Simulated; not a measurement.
**The (110) face of SnP (12-atom slab): surface electronic structure**

Wanted: the bands by layer, the work function or ionisation potential, and valence spectra of the (110) face of SnP (12-atom slab).

Method: DFT, PBEsol, plane-wave PAW, default files, scalar-relativistic, in the first sound run; inputs show where later runs differ.

Report form: the programs' logs are mostly left out.

### Step 1. Starting point

The cell holds 12 atoms: 6 P and 6 Sn. Its edges and angles: a = 4.028 Å, b = 5.418 Å, c = 26.545 Å, α = 90.0°, β = 90.0°, γ = 132.3°. It derives from SnP. How the cell was made: stoichiometric; both faces alike. Regions: L1, 2 atoms (1 Sn and 1 P); L2, 2 atoms (1 Sn and 1 P); L3, 2 atoms (1 P and 1 Sn); rest, 6 atoms (3 P and 3 Sn). Vacuum lies along c.

### Step 2. Bands by layer

The main run: bands along the zone's path, each state's share in the top and middle regions, the DOS and the planar potential.

Contents of input.yaml:

```yaml
crystal:
  lattice:
    - [4.0283523617, 0.0, 0.0]
    - [-3.6433160961, 4.0099089546, 0.0]
    - [0.0, 0.0, 26.5446303936]
  atoms:
    - { symbol: P, position: [0.8742256541, 0.4371128271, 0.7537837324] }
    - { symbol: Sn, position: [0.9963707017, 0.9981853509, 0.7507354754] }
    - { symbol: P, position: [0.8584623399, 0.92923117, 0.6521059788] }
    - { symbol: Sn, position: [0.9821673461, 0.4910836731, 0.655040419] }
    - { symbol: P, position: [0.856, 0.428, 0.551025877] }
    - { symbol: Sn, position: [1.0, 1.0, 0.551025877] }
    - { symbol: P, position: [0.856, 0.928, 0.448974123] }
    - { symbol: Sn, position: [1.0, 0.5, 0.448974123] }
    - { symbol: P, position: [0.8584623399, 0.42923117, 0.3478940212] }
    - { symbol: Sn, position: [0.9821673461, 0.9910836731, 0.344959581] }
    - { symbol: P, position: [0.8742256541, 0.9371128271, 0.2462162676] }
    - { symbol: Sn, position: [0.9963707017, 0.4981853509, 0.2492645246] }
kpoints:
  mp_grid: { grid: [10, 10, 1] }
scf:
  occupations: { method: fermi_dirac, width: 0.02 }
  n_extra_bands: 15
hamiltonian:
  xc: pbesol
  pseudopotentials: { kind: paw }
output:
  forces: true
  write_potential: true
  volumetric_format: []
  dos:
    projected: true
    de: 0.05
    e_range: [-30, 12]
    method: { smearing: { sigma: 0.12, scheme: gaussian } }
  eigenstates:
    kpoints:
      - [0.5, 0.0, 0.0]
      - [0.4375, 0.0, 0.0]
      - [0.375, 0.0, 0.0]
      - [0.3125, 0.0, 0.0]
      - [0.25, 0.0, 0.0]
      - [0.1875, 0.0, 0.0]
      # [... 20 more points ...]
      - [0.07142857, 0.07142857, 0.0]
      - [0.03571429, 0.03571429, 0.0]
    e_range: [-8.0, 6.0]
    unfold:
      supercell_matrix: [[1, 0, 0], [0, 1, 0], [0, 0, 1]]
      layers:
        axis: 3
        edges: [0.095527, 0.298579, 0.450628, 0.549372, 0.704412, 0.904472]
```

Launch:

```
$ dft run input.yaml --threads 8 --pin off --max-ram 20480MiB --backend cpu --events-out ev --progress --plain --runs-dir out
```

Wall time 42 s (8 threads of Arm Neoverse V1, shared host); peak memory 2.2 GiB.

This step gave:

```
free energy                                    : -40138.4414 eV
energy at zero smearing                        : -40138.4386 eV
smearing term TS                               : 0.005539 eV
Fermi energy                                   : 4.420 eV
symmetry operations                            : 4
zero of energy                                 : Fermi level
share of occupied states in no projected shell : 0.0042 of the occupied states in the window
DOS at the Fermi level                         : 4.599 states/eV/cell
work function, upper face                      : 4.244 eV
work function, lower face                      : 4.244 eV
```

A(k,E), total over k along the path and E. Zero: Fermi level.

Values in eV⁻¹, 12 rows by 16 columns, each cell a mean:
```
2.27 2.23 4.73 3.67 3.76 4.63 6.09 5.46 2.54 2.53 2.91 4.31 4.14 3.54 4.16 5.78
0.57 0.63 1.30 1.19 0.94 3.60 4.77 4.02 1.03 0.61 1.35 2.29 0.99 1.07 2.35 4.81
1.15 1.26 2.06 1.62 1.87 2.74 4.59 3.93 2.41 1.31 1.30 2.16 1.76 1.64 2.42 3.99
1.25 1.71 2.74 1.96 2.09 1.98 1.97 2.06 2.19 2.17 2.47 2.92 2.12 1.90 1.99 2.09
1.22 2.20 3.09 3.29 3.66 4.39 3.86 2.67 2.14 2.50 2.93 3.09 3.25 3.60 4.17 4.04
1.92 2.83 3.59 4.74 4.58 4.89 4.73 3.99 3.00 2.62 2.94 4.04 4.64 4.61 4.93 4.74
2.97 3.95 2.57 4.34 4.27 2.68 2.24 3.38 3.34 3.59 3.90 2.64 3.89 4.62 3.09 2.34
4.56 3.48 3.15 3.68 2.78 1.24 1.73 2.56 3.20 3.87 4.37 3.19 3.79 3.26 1.57 1.48
3.61 2.61 3.51 2.26 1.92 1.23 0.38 0.45 2.52 2.79 1.67 2.39 2.15 2.04 1.56 0.55
2.91 2.86 2.02 2.88 2.18 1.14 0.22 0.25 1.15 1.10 0.77 1.64 2.54 2.61 1.56 0.35
3.11 2.75 2.45 1.25 2.00 1.32 0.84 1.04 1.58 1.68 1.75 1.84 1.77 1.58 1.60 1.02
3.06 2.27 0.91 0.20 0.71 2.32 2.54 2.38 2.54 2.91 2.89 2.06 0.25 0.32 2.06 2.35
```
Columns: k along the path (Å⁻¹) from 0 to 4.30 (not evenly spaced); rows upwards: E (eV) from -7.7 to 2.87.

A(k,E), top over k along the path and E. Zero: Fermi level.

Ten even steps from '_' (0.02 eV⁻¹) to '@' (1.16 eV⁻¹), each cell a mean:
```
====::::**%%%%##****++####%%@@@@**@@========--====**%%%%******++####%%@@
....::--++**----------==++@@@@@@@@##----------::++##**----------==++@@@@
________..::..__..____::**%%@@@@%%--::....__..::--==::____..____::**%%@@
__________....________..==##****##--..__________......__________..==##**
::::::::::==--::::::::--==++@@@@%%====::......::::----::::::::::--==++@@
....__..----==::::::--****========**------==::..::--++--::::::--****====
..::::::==##**--..::++==::--......==**==::::::--++%%++**::..::++==::--..
::::----++--::++--++----==--::::::..==++++----**##----::++--++----==--::
......====--++++******##%%%%@@@@++--::==****%%**----==++++******##%%%%@@
::::--**==--++**######%%########%%--==::--------++==++##**######%%######
::--++--====++##@@####**++++----++##--==----++====**++++##@@####**++++--
::--++++--====##****++==--::====++++++==++++==++**====++##****++==--::==
++**++**++--==++##++--....--....::==++----====****==--==++##++--....--..
**####--====**++==++::..::__::::::--==++++++####======++++==++::..::__::
****++==--++======----..__..______..----====++----::====--==----..__..__
**++::--====----------::..__________::------..__..::::----------::..____
==------====--::::::::::______________::--..______::==--::::::::::______
------==--::::------::::..____________....______..--..::------::::..____
----==--::::--::..::::..::__________....::..__..--..::--::..::::..::____
==++++------..______--::::::......::::::::::----::::--..______--::::::..
++====----..________..--::------------::::====------::________..--::----
::......______________::----======--====++======--..____________::----==
```
Columns: k along the path (Å⁻¹) from 0 to 4.30 (not evenly spaced); rows upwards: E (eV) from -7.7 to 2.87.

A(k,E), middle over k along the path and E. Zero: Fermi level.

Values in eV⁻¹, 12 rows by 16 columns, each cell a mean:
```
0.40 0.33 0.67 0.49 0.55 0.71 0.92 0.84 0.45 0.45 0.46 0.59 0.59 0.48 0.65 0.87
0.10 0.09 0.21 0.24 0.16 0.57 0.65 0.61 0.16 0.10 0.20 0.37 0.18 0.21 0.37 0.69
0.18 0.21 0.36 0.29 0.34 0.38 0.71 0.57 0.39 0.20 0.21 0.39 0.32 0.30 0.37 0.60
0.20 0.28 0.29 0.27 0.24 0.24 0.35 0.34 0.27 0.38 0.41 0.31 0.25 0.26 0.20 0.35
0.17 0.31 0.52 0.47 0.52 0.67 0.50 0.39 0.32 0.27 0.36 0.52 0.49 0.49 0.64 0.55
0.27 0.40 0.61 0.73 0.79 0.82 0.77 0.57 0.46 0.39 0.42 0.64 0.74 0.74 0.86 0.77
0.49 0.61 0.36 0.70 0.66 0.43 0.36 0.53 0.51 0.62 0.64 0.44 0.63 0.74 0.47 0.38
0.64 0.55 0.50 0.58 0.42 0.19 0.35 0.49 0.49 0.57 0.70 0.46 0.57 0.50 0.23 0.29
0.66 0.47 0.59 0.38 0.33 0.23 0.07 0.08 0.46 0.51 0.32 0.43 0.37 0.35 0.28 0.11
0.45 0.44 0.30 0.44 0.33 0.19 0.04 0.04 0.21 0.20 0.13 0.25 0.38 0.40 0.25 0.06
0.39 0.36 0.41 0.24 0.35 0.18 0.14 0.18 0.24 0.26 0.26 0.27 0.33 0.29 0.24 0.17
0.57 0.44 0.17 0.03 0.13 0.35 0.32 0.28 0.32 0.37 0.41 0.36 0.04 0.06 0.34 0.30
```
Columns: k along the path (Å⁻¹) from 0 to 4.30 (not evenly spaced); rows upwards: E (eV) from -7.7 to 2.87.

Peaks of A(k,E) at the labelled points: for each region the eleven nearest the zero at most, each over 6 % of that point's highest, and the highest may be left out; weight and spread sum the levels within three half widths or 0.3 eV, so near peaks share levels. Peaks of the spectral function, the first 40 of 152 rows:

```
point  weight on  E (eV)  A (1/eV)  weight near the peak  rms spread of levels (eV)
(½,0)      total      -4      4.33                     5                      0.315
(½,0)      total   -3.78     4.313                     5                      0.307
(½,0)      total   -3.22     5.147                     5                      0.238
(½,0)      total   -2.36     2.265                     2                      0.289
(½,0)      total    -1.8     2.094                     2                      0.289
(½,0)      total   -0.88     1.923                     1                          0
(½,0)      total    0.02     1.932                     1                          0
(½,0)      total     0.7     1.898                     1                          0
(½,0)      total    2.18     2.159                     2                      0.261
(½,0)        top   -4.22     0.862                 1.058                      0.334
(½,0)        top   -3.76     0.831                 1.245                      0.388
(½,0)        top   -3.22     0.812                 0.878                      0.252
(½,0)        top   -2.36     0.449                 0.408                      0.289
(½,0)        top    -1.8     0.417                 0.408                      0.289
(½,0)        top   -0.88     0.429                 0.231                          0
(½,0)        top       0     0.355                 0.182                          0
(½,0)        top     0.7     0.356                 0.189                          0
(½,0)        top    2.74      0.63                 0.821                      0.301
(½,0)     middle   -4.72     0.948                 0.955                      0.309
(½,0)     middle   -3.22     0.927                 0.819                      0.201
(½,0)     middle   -2.38     0.326                 0.262                      0.288
(½,0)     middle    -1.8     0.271                 0.262                      0.288
(½,0)     middle   -0.88      0.26                 0.132                          0
(½,0)     middle    0.02     0.316                 0.167                          0
(½,0)     middle     0.7     0.294                 0.153                          0
(½,0)     middle    2.18     0.463                 0.361                      0.248
    Γ      total    -3.7     3.726                     6                      0.405
    Γ      total   -3.16     5.563                     5                       0.28
    Γ      total   -2.36     5.672                     6                      0.281
    Γ      total   -1.52     5.218                     6                      0.356
    Γ      total   -0.68     2.621                     2                      0.194
    Γ      total    0.14     2.154                     1                          0
    Γ      total    0.74     2.077                     2                      0.302
    Γ      total    1.94     2.609                     3                      0.249
    Γ      total    2.56     3.717                     4                      0.305
    Γ        top   -5.36      0.61                 0.485                      0.229
    Γ        top   -4.42     0.564                 0.447                      0.197
    Γ        top   -3.18     0.965                 0.802                      0.253
    Γ        top   -2.12     1.204                 1.207                      0.263
    Γ        top   -1.38     0.919                 0.934                      0.311
```

The DOS has structure finer than the step of the table below, so its rows give means over 1 eV, whole bins alone (the curve runs from -23.4 to 2.58 eV). Peaks (eV: height): total -21.4: 209; P 3p -3.2: 4.56, -2.6: 5.34, -1.8: 5.88, 0.7: 3.08; Sn 5p -10.4: 1.87, -3.2: 2.58, 0.7: 2.03, 2.5: 5.32; Sn 5s -7.5: 3.36, -6.9: 2.84, -6.2: 1.85, 0.7: 1.44; P 3s -10.4: 4.95, -10.1: 4.84, -6.2: 0.977, 2.4: 0.830.

The DOS by E, zero at the Fermi level; means over each step; values in states/eV/cell:

```
E (eV)    total     P 3p    Sn 5p    Sn 5s    P 3s    Sn 4d
   -22     20.7   0.0476  0.00671   6.8e-4  0.0280     20.7
   -21     39.3   0.0668  0.00984   9.2e-4  0.0267     39.2
   -20        0        0        0        0       0        0
   -19        0        0        0        0       0        0
   -18        0        0        0        0       0        0
   -17        0        0        0        0       0        0
   -16        0        0        0        0       0        0
   -15        0        0        0        0       0        0
   -14        0        0        0        0       0        0
   -13    0.744   0.0278    0.100    0.272   0.341   2.9e-4
   -12     2.43    0.145    0.550    0.619    1.11  0.00364
   -11     4.68    0.202     1.17    0.676    2.59   0.0184
   -10     4.15   0.0781    0.835    0.320    2.87   0.0292
    -9  0.00609  0.00230   3.9e-4  0.00271  6.5e-4        0
    -8     3.25     1.17    0.187     1.67   0.210  0.00592
    -7     4.86     1.52    0.356     2.35   0.608  0.00938
    -6     2.61    0.833    0.265    0.941   0.549  0.00608
    -5     3.60     1.66     1.16    0.459   0.293  0.00633
    -4     5.34     2.80     1.84    0.393   0.250   0.0118
    -3     7.34     4.38     2.31    0.317   0.238   0.0197
    -2     7.72     5.03     1.98    0.358   0.237   0.0234
    -1     5.35     3.25     1.30    0.529   0.158   0.0155
     0     3.99     1.58     1.30    0.771   0.201  0.00670
     1     4.11     1.59     1.26    0.769   0.303  0.00680
     2     5.79    0.985     3.33    0.235   0.592  0.00503
```

Simulated valence spectra by photon energy, shown to 13 eV, since a deeper line would dwarf them at some energies; the 100 % can be that line's tail at the edge; this run's widths, added to any smearing of the DOS itself: Gaussian 0.3 eV, Lorentzian 0.05 eV. The intensity by binding energy, zero at the Fermi level; values in % of the maximum within 13 eV:

```
binding energy (eV)  21.2 eV  100 eV  400 eV  1486.7 eV  5414.7 eV
               -1.0    0.420   0.421   0.363      0.294      0.285
               -0.5    0.934   0.864   0.722      0.589      0.636
                0.0     27.5    22.2    18.7       16.4       20.3
                0.5     38.4    34.9    28.2       23.4       28.7
                1.0     54.9    52.9    39.3       27.2       29.5
                1.5     91.4    93.8    64.3       37.5       33.9
                2.0     93.6    92.1    64.2       38.5       34.3
                2.5     88.7    79.0    58.2       37.8       34.8
                3.0     79.8    65.4    50.9       35.4       33.8
                3.5     75.9    58.5    47.0       34.4       34.2
                4.0     64.0    49.5    40.7       31.8       33.4
                4.5     44.5    33.8    30.4       26.0       29.2
                5.0     34.9    31.3    28.9       26.0       30.3
                5.5     16.3    20.8    19.9       19.0       24.1
                6.0     14.3    28.4    27.8       27.8       37.4
                6.5     15.7    34.4    33.7       34.4       48.8
                7.0     25.0    50.6    50.7       53.3       79.8
                7.5     24.6    47.9    50.4       55.6       88.9
                8.0     12.6    22.6    25.0       28.3       46.6
                8.5     2.14    3.82    4.10       4.50       6.94
                9.0    0.452    1.06    1.16       1.20       1.29
                9.5     1.54    5.42    5.17       4.81       4.51
               10.0     25.4    71.9    72.8       72.3       70.3
               10.5     41.4    91.2    94.4       96.5       98.0
               11.0     21.2    40.5    49.2       58.0       65.9
               11.5        -    28.7    34.6       40.6       48.1
               12.0        -    20.8    25.9       31.2       38.7
               12.5        -    12.8    17.2       21.6       28.1
```

Maxima picked by a test of local sharpness, so broad peaks and shoulders can be missing; peaks within 0.45 eV of a curve's cut are left out. Valence peaks, by row, the first 40 of 51 rows:

```
photon energy (eV)  binding energy (eV)  height (% of the maximum within 13 eV)  main shell  its share (%)
              21.2                 10.4                                   42.86       Sn 5p          70.81
              21.2                 7.55                                   24.78        P 3p           72.8
              21.2                  6.9                                   25.88        P 3p          65.74
              21.2                 6.25                                   16.38        P 3p          62.49
              21.2                 3.95                                   64.42       Sn 5p          53.55
              21.2                 3.25                                    87.4       Sn 5p          50.06
              21.2                 2.65                                   92.86        P 3p          54.13
              21.2                 1.85                                     100        P 3p          60.07
              21.2                  0.2                                    42.7       Sn 5p           58.9
               100                 21.4                                    4183       Sn 4d          99.88
               100                10.35                                   99.07        P 3s          91.53
               100                 7.55                                   48.38        P 3p           49.9
               100                  6.9                                   53.12        P 3p          46.76
               100                 6.25                                   34.38        P 3p          42.54
               100                  3.2                                   70.83        P 3p          87.59
               100                  2.6                                   81.92        P 3p           90.3
               100                  1.8                                     100        P 3p          90.85
               100                  0.2                                    35.2        P 3p          75.42
               400                 21.4                                    7578       Sn 4d          99.95
               400                10.35                                     100        P 3s          84.14
               400                  7.5                                   50.69       Sn 5s          48.91
               400                  6.9                                   52.74       Sn 5s          44.19
               400                 6.25                                    34.5       Sn 5s          35.79
               400                 3.25                                   55.06        P 3p          66.73
               400                  2.6                                    60.2        P 3p          71.46
               400                  1.8                                   69.29        P 3p           73.8
               400                  0.2                                   29.69        P 3p          48.87
              1487                21.45                                    8072       Sn 4d          99.97
              1487                 10.4                                     100        P 3s           76.1
              1487                  7.5                                   55.95       Sn 5s          71.37
              1487                  6.9                                   54.95       Sn 5s          63.21
              1487                 6.25                                   35.81       Sn 5s          52.86
              1487                  4.9                                   26.34       Sn 5p          35.33
              1487                  4.1                                   32.08       Sn 5p          44.09
              1487                 3.25                                   38.97       Sn 5p          46.01
              1487                 2.65                                   39.02       Sn 5p          44.43
              1487                 1.85                                   41.18       Sn 5p          38.17
              1487                 0.85                                   28.57       Sn 5p           33.8
              1487                  0.2                                   25.99       Sn 5s          36.06
              5415                21.45                                    2861       Sn 4d          99.92
```

The planar mean, electrostatic potential oscillates, so the rows of the table below give means over windows of 2.73 Å about each position, cut where the curve ends. Its maxima inside the range that stand out by 2 % of the span (Å: eV): 7.8: 0.968, 10.6: 1.56, 13.3: 1.53, 15.9: 1.56, 18.7: 0.968. Its minima: 6.5: -8.50, 9.3: -8.68, 11.9: -8.49, 14.6: -8.49, 17.3: -8.68, 20.1: -8.50.

From the Fermi level. Planar mean, electrostatic potential against z; means over each step:

z (Å), planar mean, electrostatic potential (eV) and a bar from the least value:
```
     1.36       4.24 ##############################
     4.09       3.89 #############################
     6.82      -3.84 #
     9.55      -3.84 #
    12.28      -3.86 #
    15.01      -3.82 #
    17.74      -4.08 
    20.47      -3.01 ####
    23.20       4.20 ##############################
    25.93       4.24 ##############################
```

(Continued in part 2 of 2.)

[Logs are printed without paths, hosts, clocks, repeated set-up lines and the standing remarks that a program may print on its own settings, such as how far it seeks lower states.]

[Hosts, paths, dates, database ids (printed as entryN), source tags and the programs' standing remarks are cut or masked in the printed files.]

[Maps of the electrostatic potential energy from the program leave out the sawtooth potential of an applied field or a dipole correction, so their vacuum need not be flat; work functions include it.]
